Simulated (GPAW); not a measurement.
Two runs for the Si K edge of atom 5 in CuSi2P3 (P3m1). Run A: GPAW, LDA, excited-electron core hole (neutral cell), 24-atom cell with 7.5 Å between holes, 3×3×3 k points, dipole transitions, Gaussian full width 0.9 eV up to 4 eV, rising linearly to 3.5 eV at 25 eV. Run B has a fault in its input.

Energy from the lowest empty level; intensity scaled to a mean of 1 over the first 20 eV:

```tsv
E (eV)	A	B
-2.00	0.00	0.50
-1.25	0.00	0.63
-0.50	0.12	0.76
0.25	1.26	0.88
1.00	2.25	0.99
1.75	1.91	1.07
2.50	1.35	1.13
3.25	0.88	1.17
4.00	1.33	1.18
4.75	1.32	1.17
5.50	0.81	1.15
6.25	0.63	1.13
7.00	0.67	1.10
7.75	1.01	1.07
8.50	1.11	1.05
9.25	0.98	1.03
10.00	0.92	1.01
10.75	0.83	0.99
11.50	0.77	0.98
12.25	0.84	0.97
13.00	0.93	0.95
13.75	0.93	0.94
14.50	0.84	0.92
15.25	0.77	0.91
16.00	0.76	0.89
16.75	0.78	0.88
17.50	0.78	0.86
18.25	0.78	0.84
19.00	0.76	0.83
19.75	0.72	0.82
20.50	0.67	0.80
21.25	0.66	0.79
22.00	0.67	0.78
22.75	0.68	0.77
23.50	0.68	0.77
24.25	0.68	0.76
25.00	0.67	0.75
25.75	0.67	0.75
26.50	0.67	0.74
27.25	0.66	0.72
28.00	0.66	0.71
28.75	0.65	0.69
29.50	0.63	0.66
```

**Question.** What went wrong in run B?

The broadening is far too large. Against the first run the r.m.s. difference is 35 %. Another feature, at 4.0 eV (1.18), becomes the highest below 16 eV; the one at 0.9 eV is gone. Other settings could leave a like mark; this is the one that was changed.

What the underlying runs cost (GPAW, LDA, CuSi2P3, cutoff 430 eV), all on 4 MPI ranks of Arm Neoverse V1, shared host:

| run | atoms | k-mesh | spectrum's k-mesh | empty bands | core hole | wall time |
| --- | --- | --- | --- | --- | --- | --- |
| SCF | 6 | 8×8×3 | – | – | – | 33 s |
| core-level spectrum | 24 | 3×3×2 | 3×3×3 | 263 | XCH | 11 min |
| core-level spectrum (altered settings) | 24 | 3×3×2 | 3×3×3 | 263 | XCH | 11 min |

[Banner, clock and machine lines of the logs are left out without a mark of their own.]

[Logs are printed without paths, hosts, clocks, repeated set-up lines and the standing remarks that a program may print on its own settings, such as how far it seeks lower states.]

[Hosts, paths, dates, database ids (printed as entryN), source tags and the programs' standing remarks are cut or masked in the printed files.]

[Lists of maxima count a maximum above −3 eV only where it reaches 4 % of the highest in the window and stands out from its surroundings by 2 % of it (1.5 % where it reaches 55 %); shoulders and weaker maxima are passed over, and of the rest the first, up to two pre-edge ones and the few strongest are named.]
